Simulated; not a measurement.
# AlN (F-43m): V_N-V_Al, q = 0, part 2 of 2

Aim: the structure, spin and electronic states of V_N-V_Al in AlN (F-43m) with charge 0. The model is a cell of 54 host atoms with 1 N and 1 Al taken out.

Plane-wave PAW DFT, r2SCAN; relaxation and single points of a defect supercell.

So far: The structure; Geometry, r2SCAN.

**3. Levels and charges at this geometry**

Level of this step: plane-wave PAW DFT, r2SCAN; single point of a neutral defect supercell on the structure relaxed with r2SCAN; PAW set soft_1.

The relaxed structure is kept and the sampling changed to a 2×2×2 shifted mesh. This run also reports how far each state near the gap is spread.

The sampling is now a 2×2×2 shifted mesh.

File q0.point/input.yaml:

```yaml
crystal:
  checkpoint: "../q0.relax.run"
  host: checkpoint
basis:
  ecutwfc: 500
  xc_grid: 2
hamiltonian:
  xc: r2scan
  pseudopotentials: { kind: paw, paw: { folder: soft_1 } }
kpoints:
  mp_grid: { grid: [2, 2, 2], shift: [0.5, 0.5, 0.5] }
scf:
  occupations: { method: fermi_dirac, width: 0.01 }
  max_iter: 80
output:
  forces: true
  eigenvalues: true
  charged_corrections:
    epsilon: 4.64
    static_epsilon: 8.51
    defect_position: [0.375, 0.375, 0.541667]
  eigenstates: { localisation: true }
  populations: true
  band_densities: [{ bands: [v1, v1] }, { bands: [c1, c1] }]
  write_density: true
  write_potential: true
  volumetric_format: npy
checkpoint:
  read: "../q0.relax.run"
  write: "../q0.point.run"
  compress: false
  write_wavefunctions: false
  write_every: 100000
```

On the command line:

```
$ dft run input.yaml --threads 4 --pin off --max-ram 7536MiB --backend cpu --events-out ev --progress --plain --runs-dir out
```

Numbers of over 12 decimals in the logs are rounded to 6 here.

Log:

```text
[...]
crystal.checkpoint: the structure is that of <dir>, a `relax` run, at its step 14: its result, under r2scan at a charge of 0 e; 52 atoms read, 0 with a starting moment; crystal.structure_sha256 for this input is
[...]
Crystal: 52 atoms, lattice volume = 563.102 Å³
Basis set: ecut = 500 eV, 14331 PW (Γ), exchange–correlation on 144×144×144 points (8 copies of the dense FFT grid, shifted against one another)
Bands: 156, of which v1, the nominal top of the filled ones, is band 104 counted from 1 (103 counted from 0)
Symmetry: 1 space group operations
[...]
k-points: 4 of 8 (time reversal used)
[...]
Stability of the state it starts from, as read at its close in the unpolarized treatment: not read negative (Ritz values of 1 − χ₀K, real part plus size of imaginary part, from 1.0 to 1.8, by its mixing steps under no symmetry)
[...]
SCF iter   8: F=-24131.250341 eV  HF=-24131.250341 eV  |F-HF|=1.58e-9  |Δ(HF+E_count)|=   1.24e-7  Δρ=2.37e-6  dr2=3.22e-8  dr2_τ=2.06e-9  ethr=4.81e-11  ⟨swp⟩=21.2  Hψ=5313  notcnv=0
SCF 1 converged in 8 iterations: F = -24131.250341 eV  dr2 = 3.22e-8
[...]
SCF converged after 8 iterations
Free energy (F): -24131.250341 eV
[...]
Internal energy: -24131.250341 eV  (E = F + TS)
E sigma→0 (E₀):  -24131.250341 eV
Fermi energy:    8.165242 eV
[...]
--- Forces (eV/Å), atoms counted from 1 ---
  atom   1  Al     0.03456781     0.03712433     0.01643832
  atom   2  N     -0.05148090    -0.05581363    -0.04381383
  [... 8 atoms left out ...]
  atom  11  Al    -0.04811049    -0.05080490    -0.00319280
  atom  12  N     -0.13147448     0.03053934     0.03642901
  [... 4 atoms left out ...]
  atom  17  Al     0.06924388     0.00391432     0.14419040
  [... 5 atoms left out ...]
  atom  23  Al    -0.05256899    -0.04320602    -0.00607139
  atom  24  N      0.02072859    -0.14628227     0.04535286
  [... 2 atoms left out ...]
  atom  27  Al     0.05171612     0.05235719     0.06365537
  atom  28  N     -0.10807971    -0.11475947    -0.15119070
  [... 2 atoms left out ...]
  atom  31  Al     0.02771211     0.05698889     0.03293212
  [... 1 atom left out ...]
  atom  33  Al    -0.03195591     0.15581648     0.00186123
  [... 9 atoms left out ...]
  atom  43  Al     0.06303161     0.04073354     0.02565464
  [... 9 atoms left out ...]
  max |Σ_I F_I| component: 2.45e-2 eV/Å
--- Band table (eV) ---
[...]
[... further k-points left out ...]
--- Löwdin populations: 52 sites ---
  site symbol       q [e]
     0     Al      1.8885
     1      N      6.0419
  [... 8 atoms left out ...]
    10     Al      1.8896
    11      N      6.0685
  [... 4 atoms left out ...]
    16     Al      1.8891
  [... 5 atoms left out ...]
    22     Al      1.8893
    23      N      6.0689
  [... 2 atoms left out ...]
    26     Al      1.8641
    27      N      6.0613
  [... 2 atoms left out ...]
    30     Al      1.8628
  [... 1 atom left out ...]
    32     Al      1.8883
  [... 9 atoms left out ...]
    42     Al      1.8625
  [... 9 atoms left out ...]
  spilling = 0.008427 (of n_electrons = 208.000000)
--- Band densities, each state counted as filled ---
  window                                       electrons  max residual (eV)  cut levels
  bands: [v1, v1]                               2.000000             2.2e-9           0
  bands: [c1, c1]                               2.000000             5.0e-4           0
```

Elapsed: 73 s, on 4 threads of Arm Neoverse N1, shared host; peak memory 2.4 GiB.

The column dr2 measures how far the density is from self-consistency, as an energy; F and HF (Harris–Foulkes) agree once it is small.

Under r2SCAN at a 2×2×2 shifted mesh the largest force component on this structure is 0.17 eV/Å, so it isn't at rest in these settings.

States next to the filling edge at the first k-point, on the run's own zero (eigenstates.tsv). The participation number counts the atoms that a state is spread over, of 52; bands count from 0.

| spin | band | energy (eV) | occupation | participation | largest share on | share |
| --- | --- | --- | --- | --- | --- | --- |
| both | 98 | 6.126 | 2.00 | 14.0 | N28 | 0.21 |
| both | 99 | 6.131 | 2.00 | 14.9 | N12 | 0.15 |
| both | 100 | 6.304 | 2.00 | 9.8 | N28 | 0.25 |
| both | 101 | 6.477 | 2.00 | 6.3 | N12 | 0.24 |
| both | 102 | 7.653 | 2.00 | 4.2 | N28 | 0.46 |
| both | 103 | 7.875 | 2.00 | 3.8 | N24 | 0.36 |
| both | 104 | 8.438 | 0.00 | 9.1 | Al31 | 0.18 |
| both | 105 | 10.985 | 0.00 | 34.7 | Al27 | 0.06 |
| both | 106 | 11.204 | 0.00 | 33.8 | Al43 | 0.07 |
| both | 107 | 11.242 | 0.00 | 26.7 | Al27 | 0.11 |
| both | 108 | 11.558 | 0.00 | 30.5 | Al27 | 0.12 |

Under r2SCAN at the first k-point of a 2×2×2 shifted mesh, the highest filled state is spread over 4 of 52 atoms, and the lowest empty one, 0.56 eV above it, is spread over 9 of 52 atoms.

Valence electrons by atom (Löwdin), nearest atoms first, with the excess over far atoms of the same element, which can also hold differences between inequivalent host sites (the log counts sites from 0):

| atom | distance from the centre (Å) | electrons | excess |
| --- | --- | --- | --- |
| N12 | 2.51 | 6.068 | 0.019 |
| N24 | 2.52 | 6.069 | 0.020 |
| N28 | 2.54 | 6.061 | 0.012 |
| Al31 | 2.67 | 1.863 | -0.023 |
| Al43 | 2.68 | 1.863 | -0.023 |
| Al27 | 2.68 | 1.864 | -0.021 |
| Al11 | 3.21 | 1.890 | 0.004 |
| Al23 | 3.21 | 1.889 | 0.004 |

Smooth density of the highest filled band in the ac plane at fractional y = 0.375, through the centre, with atoms of Al and N within 0.45 Å of it.

Ten steps, logarithmic in the rise over the least value, from '0' (0.00 Å⁻³) to '9' (0.42 Å⁻³), each cell a mean:
```
00000000000000000000000010
10110000002210000000000122
20221012212332000000000234
52453112443444201111210245
64786312467555311342431135
54898521368864421245453124
32698631247873221134244212
10366531024554110012112210
00134431002333100001000100
00012211000112100000000000
00000110000000000000000000
00000000000000000000000000
00000000000000000000000000
00000000000000000000000000
00000000000000000000000000
00000000000000000000000000
00000000000000000000000000
00000000000000000000000000
00000000001000000110000000
00000000000100000110000000
00000000000110000111000000
00000000012100000000221000
00000000001210000000221000
00000000000000000000010000
```
Columns run along a (9.3 Å), rows up along c (9.3 Å). Atoms in or near the plane, at fractional coordinates: Al at (0.01, 0.99), N at (0.08, 0.09), Al at (0.00, 0.33), N at (0.08, 0.42), Al at (0.00, 0.67), N at (0.06, 0.76), Al at (0.33, 0.99), N at (0.42, 0.09), Al at (0.32, 0.32), N at (0.43, 0.76), Al at (0.67, 0.00), N at (0.75, 0.09), Al at (0.71, 0.32), N at (0.75, 0.42) and more.

Smooth density of the lowest empty band in the ac plane at fractional y = 0.375, through the centre, with atoms of Al and N within 0.45 Å of it.

Ten steps, logarithmic in the rise over the least value, from '_' (0.00 Å⁻³) to '@' (0.12 Å⁻³), each cell a mean:
```
__________________..--======::..______..::======--..
..________________..::::::::::..________..::::::::..
--..________........----::....________________..::::
====::..........::::--++==--..__________________::--
++++--==--......--==++++++==--..____........____::--
----++**++::....::==**##==----..____::::::::..__..::
....==**++--..__..--++##**--....____..::::....______
____::====--..____..--==++--..__________..__________
____..::::::..........::::::::..____________________
______....::::----------::::....____________________
____..__..::====++++++++====::..__..____............
::..--::..--++****######****++--..::--..::--::::::--
++====++--::++##%%%%%%%%%%%%##**----++====++==----==
++**==**++::++##%%@@@@@@@@@@@@%%**--++**==**++======
==++====++--==##@@@@@@@@@@@@@@@@%%==--++========----
::--::..----::++%%@@@@@@@@@@@@@@%%++::--==::::--::..
__..____..::::::++##@@@@@@@@@@@@%%++::..--::____..__
__________::::::::==**############==..::::::..______
__________..::--====----++++++++==::====--::..______
______________..--**##**--::::::..==####++::..______
________________..--##%%**--____..++%%%%++..________
__......________::--++++**==::....--++++==++--::____
______________..::==**##++::..........::**##**==::__
________________..==++****==..________..==****++--..
```
Columns run along a (9.3 Å), rows up along c (9.3 Å). Atoms in or near the plane, at fractional coordinates: Al at (0.01, 0.99), N at (0.08, 0.09), Al at (0.00, 0.33), N at (0.08, 0.42), Al at (0.00, 0.67), N at (0.06, 0.76), Al at (0.33, 0.99), N at (0.42, 0.09), Al at (0.32, 0.32), N at (0.43, 0.76), Al at (0.67, 0.00), N at (0.75, 0.09), Al at (0.71, 0.32), N at (0.75, 0.42) and more.

Electrostatic potential energy in the ac plane at fractional y = 0.375, through the centre, with atoms of Al and N within 0.45 Å of it. With pseudopotentials it is smooth inside the atoms' cores, unlike the true potential.

Ten even steps from '_' (-29 eV) to '@' (14 eV), each cell a mean:
```
@@**++%%%%%%++**%%##++##%%%%##++**%%**++##%%%%##++##
**++++##%%%%##++++**++**%%%%%%##++++++++##%%%%%%**++
++++**##%%@@%%##**++++##%%@@@@%%##**++**##%%%%@@%%##
**++**%%@@@@@@@@%%##++**%%@@@@%%%%%%**++##%%%%@@@@%%
++....**@@@@@@@@@@%%--..==##%%%%%%%%--__::##%%%%%%%%
**::__::%%@@@@@@@@@@++____++##****##==____--##******
++++--==%%@@@@@@@@@@@@++--++**++**++**==..::**++++**
##++**%%@@@@@@@@@@@@@@@@%%%%**++%%##++**######++++%%
%%++**%%@@@@@@@@@@@@@@@@@@@@##++**%%**++##%%%%##++**
++++++##@@@@@@@@@@@@@@@@@@@@%%##++++++++##%%%%%%**++
****##%%%%@@@@@@@@@@@@@@@@@@@@%%##******##%%%%%%%%##
##++**##%%@@@@@@@@@@@@@@@@@@@@%%%%%%**++##%%%%%%%%%%
##::__--##%%%%%%%%%%@@@@%%%%%%%%%%%%==__::**%%%%%%%%
**::____==########%%%%%%%%%%########==____::##******
++++--..--**++++++##%%%%%%%%##**==++++--..::**++++++
**++******++++++==++##%%%%%%##++==++++++****##++++%%
%%++++##%%**++****==++##%%%%%%**==++**++++##%%**++##
++++++##%%##++++++++++##%%%%%%%%**++++++++##%%%%**++
**++**##%%%%##**++++**##%%%%%%%%%%**++++++##%%%%%%##
##++**##%%%%%%%%##**==**%%%%%%%%%%%%++==**%%%%%%%%%%
##::__--##%%%%%%%%++__..++%%%%%%%%##--__::##%%%%%%%%
##--____==####**##**..__..**##****##==____--####**##
++**--..==**++++++**++::::++**==++++**==..--****==++
**++**######++**##++**######**++####++**######++++##
```
Columns run along a (9.3 Å; values clipped at the 3rd and 97th percentile), rows up along c (9.3 Å). Atoms in or near the plane, at fractional coordinates: Al at (0.01, 0.99), N at (0.08, 0.09), Al at (0.00, 0.33), N at (0.08, 0.42), Al at (0.00, 0.67), N at (0.06, 0.76), Al at (0.33, 0.99), N at (0.42, 0.09), Al at (0.32, 0.32), N at (0.43, 0.76), Al at (0.67, 0.00), N at (0.75, 0.09), Al at (0.71, 0.32), N at (0.75, 0.42) and more.

From the caveats of place-levels on the r2SCAN run of this state at a 2×2×2 shifted mesh, each cut to its opening words:

- charge 0: the far atoms show a dipole or second moment of the defect's charge, for which the correction takes or leaves out 2.353 eV: further moments aren't read, and [...]
- charge 0: its displacements don't fall off away from the defect: farther atoms stand 0.023 Å off the host's places

**4. Outcome**

```json
{
  "charge": "0",
  "total moment": "none, the run has no spin polarisation",
  "energy gained in the first finished relaxation of this state as set up": "2.34 eV, from the randomly displaced start",
  "largest displacement from the ideal sites": "0.33 Å",
  "atoms nearest to the centre": "N 2.51, N 2.52, N 2.54, Al 2.67, Al 2.68, Al 2.68 Å",
  "highest filled state at the first k-point": "spread over 4 of 52 atoms",
  "lowest empty state at the first k-point": "0.56 eV above it, spread over 9 of 52 atoms"
}
```

At charge 0 the cell relaxes by 2.34 eV from its start (a figure that depends in part on that start) in its first finished relaxation; after the last one (r2SCAN) atoms stand up to 0.33 Å from the ideal sites; at the first k-point the highest filled state is spread over 4 of 52 atoms and the lowest empty one lies 0.56 eV above it. place-levels (r2SCAN) holds charge 0 at 0 μB (lowest) and 2 μB (0.00 eV over the lowest), and puts (+1/0) at 1.40 eV and (0/−1) at 1.87 eV above the valence top, with a gap of 3.92 eV. The energy fell by 2.335 eV from the randomly displaced start; against the sites as typed, Al27 ends farthest off, by 0.33 Å, once the mean shift is taken out. What this leaves open: r2SCAN makes the gap too small and tends to spread out bound carriers; force components of up to 0.17 eV/Å remain in a run at the final settings.

[Logs are printed without paths, hosts, clocks, repeated set-up lines and the standing remarks that a program may print on its own settings, such as how far it seeks lower states.]

[Hosts, paths, dates, database ids (printed as entryN), source tags and the programs' standing remarks are cut or masked in the printed files.]

[A defect's name tells the site on which it was built; relaxed atoms can leave that site.]

[For some hosts the program warned that the k-mesh of the response run may be too coarse for force constants and the static dielectric constant; such warnings are not shown here.]
